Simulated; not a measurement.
# Magnetic state of Sr2MnO4 from several starts

Aim: find out whether Sr2MnO4 carries moments, and which collinear order costs least.

Program: an electronic-structure code. Level of theory: PBEsol with U = 4 eV on Mn d; plane-wave spin-polarised DFT, collinear, default PAW files, self-consistent single point. Results are calculated unless marked as measured.

### 1. Set-up

The structure is tetragonal, space group I4/mmm (No. 139). The conventional cell has a = 3.787 Å, b = 3.787 Å, c = 12.496 Å, α = 90.00°, β = 90.00°, γ = 90.00°. Nearest to Sr lie 9 O at 2.49 to 2.68 Å. Mn has 6 O at 1.89 to 1.96 Å nearest. O has 2 Mn at 1.89 Å and 4 Sr at 2.61 Å nearest. Nearest to O lie 1 Mn at 1.96 Å and 5 Sr at 2.49 to 2.68 Å. Farther neighbours and most contacts between anions are not listed.

### 2. Run 1 (ferro +)

The first start has every moment pointing the same way.

Input file input.yaml:

```yaml
crystal:
  lattice:
    - [-1.8935, 1.8935, 6.248]
    - [1.8935, -1.8935, 6.248]
    - [1.8935, 1.8935, -6.248]
  atoms:
    - { symbol: Sr, position: [0.356, 0.356, 0.0] }
    - { symbol: Sr, position: [0.644, 0.644, 0.0] }
    - { symbol: Mn, position: [0.0, 0.0, 0.0], spin: 4.5 }
    - { symbol: O, position: [0.5, 0.0, 0.5] }
    - { symbol: O, position: [0.0, 0.5, 0.5] }
    - { symbol: O, position: [0.157, 0.157, 0.0] }
    - { symbol: O, position: [0.843, 0.843, 0.0] }
magnetization:
  spin_polarized: true
kpoints:
  mp_grid: { grid: [12, 12, 12] }
hamiltonian:
  xc: pbesol
  hubbard:
    sites: [{ species: Mn, l: d, u_eff: 4.0 }]
    projectors: ortho-atomic
scf:
  occupations: { method: fermi_dirac, width: 0.02 }
checkpoint:
  write: ground.run
  compress: false
  write_wavefunctions: false
  write_every: 100000
```

Command:

```
> dft run input.yaml --threads 4 --pin off --max-ram 8192MiB --backend cpu --events-out ev --progress --plain --runs-dir out
```

Numbers of over 12 decimals in the logs are rounded to 6 here.

Output:

```text
basis.fft_grid_basis auto: the FFT boxes are laid along the combinations [[1, 0, 1], [0, 1, 1], [0, 0, 1]] of the cell's own vectors, 3.787, 3.787 and 6.798 Å long. The dense box has 27×27×48 points. Along the cell's own vectors, as sized, it would have 48×48×48, 3.16 times as many. Of the 16 symmetry operations that the crystal satisfies within crystal.symmetry.tolerance (time reversal apart; of a slab, those that k [...]
Engine: dft, aarch64-unknown-linux-gnu
Pseudopotentials: kind: paw
Pseudopotential: Sr, paw, valence charge 10, recommended cutoff 420 eV (normal), Sr.paw
Pseudopotential: Mn, paw, valence charge 15, recommended cutoff 420 eV (normal), Mn.paw
Pseudopotential: O, paw, valence charge 6, recommended cutoff 420 eV (normal), O.paw
Functional definition: PBEsol
  exchange = pbesol_x
  correlation = pbesol_c
Crystal: 7 atoms, lattice volume = 89.605 Å³
Basis set: ecut = 420 eV, 1761 PW (Γ), FFT grids on a1+a3, a2+a3, a3
Bands: 39, of which v1, the nominal top of the filled ones, is band 30 counted from 1 (29 counted from 0)
Symmetry: 16 space group operations
Space group: I4/mmm (ITA 139), of the structure as read, at distance tolerance 4.5e-5 Å
Magnetic group: BNS 139.531 (UNI 1191), of the structure as read, at distance tolerance 4.5e-5 Å
k-points: 163 of 1728
Non-local potential: Sr, projectors of the file, l = 0: 3, l = 1: 2, l = 2: 2
Non-local potential: Mn, projectors of the file, l = 0: 3, l = 1: 2, l = 2: 3, l = 3: 1
Non-local potential: O, projectors of the file, l = 0: 2, l = 1: 2, l = 2: 1
PAW form: soft (Blöchl's): semilocal exchange-correlation on the pseudo side does not see the compensation charge
PAW frozen core: Sr, regenerated for the run's functional, and the local potential with it (the file was generated under x = pbe(κ = 0.804, μ = 0.219515), c = pbe(β = 0.066725))
PAW frozen core: Mn, regenerated for the run's functional, and the local potential with it (the file was generated under x = pbe(κ = 0.804, μ = 0.219515), c = pbe(β = 0.066725))
PAW frozen core: O, regenerated for the run's functional, and the local potential with it (the file was generated under x = pbe(κ = 0.804, μ = 0.219515), c = pbe(β = 0.066725))
PAW one-centre angular grid: Sr, 110 points (default); XC on 64 Gauss nodes
PAW one-centre angular grid: Mn, 590 points (default); XC on 64 Gauss nodes
PAW one-centre angular grid: O, 110 points (default); XC on 64 Gauss nodes
Initial density: superposition of atomic densities (chi_scale 0.1, normalization cell, long waves kept (reshape's long-wave potential 0.12 eV rms))
Starting moments: Σ|m| = 4.5 μB on 1 of 7 sites
Initial wavefunctions: pseudopotential atomic-orbital guess
Functional: x = pbesol(κ = 0.804, μ = 0.123457), c = pbesol(β = 0.046)
SCF iter   1: F=—  HF=-13101.488093 eV  |F-HF|=—  |Δ(HF+E_count)|=         —  Δρ=5.56e-2 (↑5.56e-2 ↓5.10e-2)  dr2=7.12e0  dr2_m=5.39e-1  M=3.244 μB ∫|m|=4.309 μB  β_m=0.30  ethr=3.10e-3  ⟨swp⟩=8.2  Hψ=62343  notcnv=0
preconditioner: auto → Kerker (q_TF=auto, 2.545 Å⁻¹)  [metal: Δε(μ)=0.001 eV  Ē_g=13.723 eV  σ=0.020 eV  W_gap=0.01  n_scr=24 (ndim 8)  ℏωp=26.9 eV  f_vac=0.000  D(μ)=2.91/eV (n_scr^D=24)]
spin=Collinear: Kerker preconditioning applied to the charge; magnetization (m = ρ↑ − ρ↓) channel mixes plain (no charge-response kernel on spin).
SCF iter   2: F=—  HF=-13100.945197 eV  |F-HF|=—  |Δ(HF+E_count)|=   5.43e-1  Δρ=4.26e-2 (↑4.26e-2 ↓2.48e-2)  dr2=2.23e0  dr2_m=6.22e-1  M=3.050 μB ∫|m|=4.105 μB  β_m=0.30  ethr=3.10e-3  ⟨swp⟩=2.6  Hψ=22353  notcnv=0  defer=1313
SCF iter   3: F=—  HF=-13101.079809 eV  |F-HF|=—  |Δ(HF+E_count)|=   1.35e-1  Δρ=3.21e-2 (↑3.21e-2 ↓1.94e-2)  dr2=1.34e0  dr2_m=3.85e-1  M=3.028 μB ∫|m|=4.027 μB  β_m=0.30  ethr=3.10e-3  ⟨swp⟩=2.3  Hψ=13934  notcnv=0  defer=1315
SCF iter   4: F=—  HF=-13101.038752 eV  |F-HF|=—  |Δ(HF+E_count)|=   4.11e-2  Δρ=2.02e-2 (↑9.02e-3 ↓2.02e-2)  dr2=3.69e-1  dr2_m=9.25e-2  M=3.069 μB ∫|m|=4.079 μB  β_m=0.30  ethr=2.27e-3  ⟨swp⟩=3.3  Hψ=24880  notcnv=0  defer=1245
SCF iter   5: F=—  HF=-13101.176514 eV  |F-HF|=—  |Δ(HF+E_count)|=   1.38e-1  Δρ=3.04e-2 (↑3.04e-2 ↓1.07e-2)  dr2=7.63e-1  dr2_m=2.46e-1  M=3.000 μB ∫|m|=3.871 μB  β_m=0.30  ethr=6.26e-4  ⟨swp⟩=3.0  Hψ=26054  notcnv=0  defer=1296
SCF iter   6: F=—  HF=-13101.141220 eV  |F-HF|=—  |Δ(HF+E_count)|=   3.53e-2  Δρ=1.39e-2 (↑1.39e-2 ↓9.06e-3)  dr2=5.10e-2  dr2_m=9.95e-2  M=3.004 μB ∫|m|=3.872 μB  β_m=1.00  ethr=6.26e-4  ⟨swp⟩=2.5  Hψ=19219  notcnv=0  defer=1293
SCF iter   7: F=—  HF=-13101.190218 eV  |F-HF|=—  |Δ(HF+E_count)|=   4.90e-2  Δρ=2.91e-3 (↑1.95e-3 ↓2.91e-3)  dr2=1.47e-2  dr2_m=6.95e-4  M=3.011 μB ∫|m|=3.844 μB  β_m=0.30  ethr=8.65e-5  ⟨swp⟩=2.9  Hψ=26076  notcnv=0  defer=1341
SCF iter   8: F=—  HF=-13101.211751 eV  |F-HF|=—  |Δ(HF+E_count)|=   2.15e-2  Δρ=3.18e-3 (↑1.29e-3 ↓3.18e-3)  dr2=6.24e-3  dr2_m=3.35e-3  M=3.010 μB ∫|m|=3.802 μB  β_m=0.30  ethr=2.50e-5  ⟨swp⟩=2.2  Hψ=16326  notcnv=0  defer=1400
Mixer restart at iter 8: flushing history
spin-set hold released at iteration 8 (site moments contracting): the magnetisation degrees of freedom join the quasi-Newton model from the next iteration; the mixer history was flushed
SCF iter   9: F=—  HF=-13101.225453 eV  |F-HF|=—  |Δ(HF+E_count)|=   1.37e-2  Δρ=3.12e-3 (↑3.12e-3 ↓2.58e-3)  dr2=1.13e-3  dr2_m=6.49e-3  M=3.009 μB ∫|m|=3.763 μB  β_m=0.65  ethr=1.06e-5  ⟨swp⟩=2.0  Hψ=15434  notcnv=0  defer=1400
[...]
SCF iter  15: F=—  HF=-13101.263709 eV  |F-HF|=—  |Δ(HF+E_count)|=   8.44e-7  Δρ=5.07e-5 (↑5.07e-5 ↓4.19e-5)  dr2=8.75e-6  dr2_m=1.48e-7  M=3.021 μB ∫|m|=3.520 μB  β_m=0.96  ethr=1.84e-8  ⟨swp⟩=2.1  Hψ=19726  notcnv=0  defer=1406
SCF iter  16: F=—  HF=-13101.263709 eV  |F-HF|=—  |Δ(HF+E_count)|=   3.20e-7  Δρ=4.23e-5 (↑4.23e-5 ↓1.96e-5)  dr2=4.15e-6  dr2_m=1.29e-7  M=3.021 μB ∫|m|=3.520 μB  β_m=0.82  ethr=1.48e-8  ⟨swp⟩=1.0  Hψ=11301  notcnv=0  defer=1406
SCF iter  17: F=—  HF=-13101.263708 eV  |F-HF|=—  |Δ(HF+E_count)|=   5.18e-7  Δρ=5.07e-6 (↑5.07e-6 ↓5.07e-6)  dr2=1.84e-7  dr2_m=2.24e-9  M=3.021 μB ∫|m|=3.520 μB  β_m=0.91  ethr=7.04e-9  ⟨swp⟩=1.6  Hψ=13273  notcnv=0  defer=1406
iter 18 met the thresholds in force, and the SCF goes on: an eigenvalue changes by 0.54 meV, over its tolerance of 0.50 meV (output.eigenvalues, Limitations)
SCF iter  18: F=-13101.263708 eV  HF=-13101.263708 eV  |F-HF|=2.36e-8  |Δ(HF+E_count)|=   1.71e-8  Δρ=2.48e-6 (↑2.48e-6 ↓1.52e-6)  dr2=3.59e-8  dr2_m=1.54e-9  M=3.021 μB ∫|m|=3.520 μB  β_m=0.96  ethr=1.69e-10  ⟨swp⟩=2.6  Hψ=24264  notcnv=0
iter 19 met the thresholds in force, and the SCF goes on: an eigenvalue changes by 0.59 meV, over its tolerance of 0.50 meV (output.eigenvalues, Limitations)
SCF iter  19: F=-13101.263708 eV  HF=-13101.263708 eV  |F-HF|=9.76e-9  |Δ(HF+E_count)|=   1.77e-9  Δρ=2.05e-6 (↑2.05e-6 ↓1.18e-6)  dr2=1.11e-8  dr2_m=2.79e-10  M=3.021 μB ∫|m|=3.520 μB  β_m=1.00  ethr=6.08e-11  ⟨swp⟩=1.0  Hψ=31136  notcnv=0
Mixer restart at iter 19: flushing history
SCF iter  20: F=-13101.263708 eV  HF=-13101.263708 eV  |F-HF|=4.37e-7  |Δ(HF+E_count)|=   5.52e-8  Δρ=1.31e-5 (↑1.31e-5 ↓8.67e-6)  dr2=4.68e-7  dr2_m=8.16e-9  M=3.021 μB ∫|m|=3.520 μB  β_m=1.00  ethr=1.88e-11  ⟨swp⟩=2.1  Hψ=20976  notcnv=0  defer=1408  κ⁻¹=1.0e0(r=1)
SCF iter  21: F=-13101.263708 eV  HF=-13101.263708 eV  |F-HF|=5.78e-10  |Δ(HF+E_count)|=   5.61e-8  Δρ=5.67e-7 (↑5.67e-7 ↓3.30e-7)  dr2=6.81e-10  dr2_m=3.61e-11  M=3.021 μB ∫|m|=3.520 μB  ethr=1.88e-11  ⟨swp⟩=1.0  Hψ=34968  notcnv=0
SCF 1 converged in 21 iterations: F = -13101.263708 eV  dr2 = 6.81e-10
  greatest PAW one-centre occupation: 1.000 electrons in one spin orbital (limit 2), on the Mn atom at site 2 (counted from 0), in its partial waves of l = 0
SCF converged after 21 iterations
an eigenvalue changed by more than its tolerance at an iteration that met the thresholds in force, so the SCF went on 2 times, its first undamped step at iteration 19: the last check found none over its tolerance
Magnetization: 3.0207 μB (31.0104 up, 27.9896 down)
Absolute magnetization: 3.5415 μB (∫|ρ↑−ρ↓|, with the PAW one-centre terms)
Spin contamination: 0.1315 ħ² per cell (⟨S²⟩ above its minimum at these occupations)
Per-site moments (μB) at R_I (Å): [(0.0026938, 1.0257654), (0.0026938, 1.025765), (2.657592, 0.781069), (-0.0068344, 0.781069), (-0.0068344, 0.781069), (-0.038774, 0.809272), (-0.038774, 0.809272)]
Free energy (F): -13101.263708 eV
Harris-Foulkes:  -13101.263708 eV  (|F-HF|=5.78e-10)
Internal energy: -13101.262662 eV  (E = F + TS)
E sigma→0 (E₀):  -13101.263185 eV
Entropy (-TS):   -0.001046 eV (-0.149 meV/atom)
Fermi energy:    9.376302 eV
--- Per-component energies (eV) ---
  E_band       = -386.901448
  E_kinetic    = 1494.035768
  E_local      = -5365.675936  (includes V_loc(G=0)·N_el)
  E_nonlocal   = 838.681837
  E_hartree    = 2005.717812
  E_xc         = -751.782818
  E_vxc        = -847.738403  (∫ρ·V_xc dr)
  E_hubbard    = 2.649968  (on-site DFT+U / exact-exchange correction)
  E_vhub       = -5.106066  (the Hubbard potential's part of the band-sum identity)
  E_paw        = -7162.719059  (= ΣΔE_a)
  E_vpaw       = -512.543830  (= ΣTr[D̂ρ^β])
  E_aug_tail   = 0.009789  (compensation charges beyond the density's cutoff)
  E_ewald      = -4162.759520
  E_core_change = 0.579497  (= ΣΔE_core)
  E_smearing   = -0.001046  (= −TS)
  E_closure    = 0.000000  (closes the sum)
  Σ components = -13101.263708   (vs F -13101.263708, Δ=0.00e0)
Occupation matrices written to <dir>
```

Wall time 38 s (4 threads of Arm Neoverse V1, shared host); peak memory 1.1 GiB.

The column dr2 measures how far the density is from self-consistency, as an energy; F and HF (Harris–Foulkes) agree once it is small.

Site moment by atom:

```csv
atom,site moment (μB)
Sr1,0.00
Sr2,0.00
Mn3,2.66
O4,-0.01
O5,-0.01
O6,-0.04
O7,-0.04
```

The run ends ferromagnetic, with moments up to 2.66 μB.

### 3. Order 2, typed as antiferro q=(0,0,1/2) +−

Wavevectors q are in fractions of the reciprocal vectors of the first cell as typed.

Now an order with opposed moments, at the same cutoff and smearing.

The shells start from the occupation matrices of the lowest run so far, in the hope that the orders share one orbital state.

The cell is doubled to 14 atoms to hold this order.

Input file input.yaml:

```yaml
crystal:
  lattice:
    - [-1.8935, 1.8935, 6.248]
    - [1.8935, -1.8935, 6.248]
    - [3.787, 3.787, -12.496]
  atoms:
    - { symbol: Sr, position: [0.356, 0.356, 0.0] }
    - { symbol: Sr, position: [0.356, 0.356, 0.5] }
    - { symbol: Sr, position: [0.644, 0.644, 0.0] }
    - { symbol: Sr, position: [0.644, 0.644, 0.5] }
    - { symbol: Mn, position: [0.0, 0.0, 0.0], spin: 4.5 }
    - { symbol: Mn, position: [0.0, 0.0, 0.5], spin: -4.5 }
    - { symbol: O, position: [0.5, 0.0, 0.25] }
    - { symbol: O, position: [0.5, 0.0, 0.75] }
    - { symbol: O, position: [0.0, 0.5, 0.25] }
    - { symbol: O, position: [0.0, 0.5, 0.75] }
    - { symbol: O, position: [0.157, 0.157, 0.0] }
    - { symbol: O, position: [0.157, 0.157, 0.5] }
    - { symbol: O, position: [0.843, 0.843, 0.0] }
    - { symbol: O, position: [0.843, 0.843, 0.5] }
magnetization:
  spin_polarized: true
kpoints:
  mp_grid: { grid: [12, 12, 6] }
hamiltonian:
  xc: pbesol
  hubbard:
    occupation_matrices:
      a2_more:
        matrix:
          - [0.5805, 0.0, 0.0, 0.0, 0.0]
          - [0.0, 0.9962, 0.0, 0.0, 0.0]
          - [0.0, 0.0, 0.9962, 0.0, 0.0]
          - [0.0, 0.0, 0.0, 0.5277, 0.0]
          - [0.0, 0.0, 0.0, 0.0, 0.9964]
      a2_less:
        matrix:
          - [0.345, 0.0, 0.0, 0.0, 0.0]
          - [0.0, 0.1481, 0.0, 0.0, 0.0]
          - [0.0, 0.0, 0.1481, 0.0, 0.0]
          - [0.0, 0.0, 0.0, 0.3164, 0.0]
          - [0.0, 0.0, 0.0, 0.0, 0.1485]
    sites:
      - { site: 4, l: d, u_eff: 4.0, starting_ns: [{ spin: up, occupation_matrix: a2_more }, { spin: down, occupation_matrix: a2_less }] }
      - { site: 5, l: d, u_eff: 4.0, starting_ns: [{ spin: up, occupation_matrix: a2_less }, { spin: down, occupation_matrix: a2_more }] }
    projectors: ortho-atomic
scf:
  occupations: { method: fermi_dirac, width: 0.02 }
  lower_state_search: "off"
checkpoint:
  write: ground.run
  compress: false
  write_wavefunctions: false
  write_every: 100000
```

Output:

```text
[...]
Crystal: 14 atoms, lattice volume = 179.210 Å³
Basis set: ecut = 420 eV, 3521 PW (Γ), FFT grids on a1+a2+a3, a2, −a1+a2
Bands: 78, of which v1, the nominal top of the filled ones, is band 59 counted from 1 (58 counted from 0)
Symmetry: 8 space group operations
[...]
k-points: 154 of 864
[...]
Starting moments: Σ|m| = 9 μB on 2 of 14 sites
Starting magnetic order: antiferromagnet; a translation exchanges its spin sublattices: spin-degenerate at every k-point
[...]
SCF iter   1: F=—  HF=-26203.763939 eV  |F-HF|=—  |Δ(HF+E_count)|=         —  Δρ=5.72e-2 (↑5.72e-2 ↓5.72e-2)  dr2=1.13e1  dr2_m=2.57e0  M=0.000 μB ∫|m|=7.266 μB  β_m=0.30  ethr=3.10e-3  ⟨swp⟩=7.2  Hψ=55549  notcnv=0  defer=702
[...]
spin=Collinear: Resta preconditioning applied to the charge; magnetization (m = ρ↑ − ρ↓) channel mixes plain (no charge-response kernel on spin).
SCF iter   2: F=—  HF=-26202.567730 eV  |F-HF|=—  |Δ(HF+E_count)|=    1.20e0  Δρ=3.85e-2 (↑3.85e-2 ↓3.85e-2)  dr2=3.75e0  dr2_m=1.75e0  M=0.000 μB ∫|m|=7.125 μB  β_m=0.30  ethr=3.10e-3  ⟨swp⟩=2.0  Hψ=18704  notcnv=0  defer=2124
[...]
SCF iter  16: F=-26202.664215 eV  HF=-26202.664215 eV  |F-HF|=9.02e-9  |Δ(HF+E_count)|=   2.34e-8  Δρ=2.61e-6 (↑2.61e-6 ↓2.61e-6)  dr2=4.99e-9  dr2_m=9.61e-9  M=0.000 μB ∫|m|=6.778 μB  ethr=8.47e-11  ⟨swp⟩=11.4  Hψ=60148  notcnv=0
SCF 1 converged in 16 iterations: F = -26202.664215 eV  dr2 = 4.99e-9
[...]
SCF converged after 16 iterations
Magnetization: 0.0000 μB (59.0000 up, 59.0000 down)
Absolute magnetization: 6.7905 μB (∫|ρ↑−ρ↓|, with the PAW one-centre terms)
[...]
Per-site moments (μB) at R_I (Å): [(-0.00214656, 1.0257654), (0.00214656, 1.025765), (-0.00214656, 1.025765), (0.00214656, 1.025765), (2.622578, 0.781069), (-2.622578, 0.781069), (8.491763916252313e-17, 0.781069), (-9.771871785833956e-17, 0.781069), (-3.658614629084949e-17, 0.781069), (1.0397385979348252e-17, 0.781069), (-0.044913, 0.809272), (0.044913, 0.809272), (-0.044913, 0.809272), (0.044913, 0.809272)]
Free energy (F): -26202.664215 eV
[...]
Internal energy: -26202.664215 eV  (E = F + TS)
E sigma→0 (E₀):  -26202.664215 eV
Fermi energy:    9.784474 eV
[...]
--- Specified on-site occupations, and those of the state reported ---
  electrons in the specified blocks: 10.4062 specified, 10.4214 found
  site 4 (l=d) ↑: largest change of an orbital's occupation 0.0227; electrons 4.0970 specified, 4.0783 found; spectral distance 0.0245
  site 5 (l=d) ↓: largest change of an orbital's occupation 0.0227; electrons 4.0970 specified, 4.0783 found; spectral distance 0.0245
[...]
Occupation matrices written to <dir>
```

Run time: 67 s. Hardware: 4 threads; peak memory 2.9 GiB.

Site moment by atom:

```
atom  site moment (μB)
 Sr1              0.00
 Sr2              0.00
 Sr3              0.00
 Sr4              0.00
 Mn5              2.62
 Mn6             -2.62
  O7              0.00
  O8              0.00
  O9              0.00
 O10              0.00
 O11             -0.04
 O12              0.04
 O13             -0.04
 O14              0.04
```

The run ends antiferromagnetic, with moments up to 2.62 μB, 9.77 meV an atom below the first run in free energy.

[end of part 1 of 2]

[Logs and program files are shortened in this print: banners, set-up blocks, solver, clock and traceback lines can be left out without a mark of their own.]

[Logs are printed without paths, hosts, clocks, repeated set-up lines and the standing remarks that a program may print on its own settings, such as how far it seeks lower states.]

[Hosts, paths, dates, database ids (printed as entryN), source tags and the programs' standing remarks are cut or masked in the printed files.]

[Where a cell is said to come from a database of computed structures, the database is the Materials Project.]
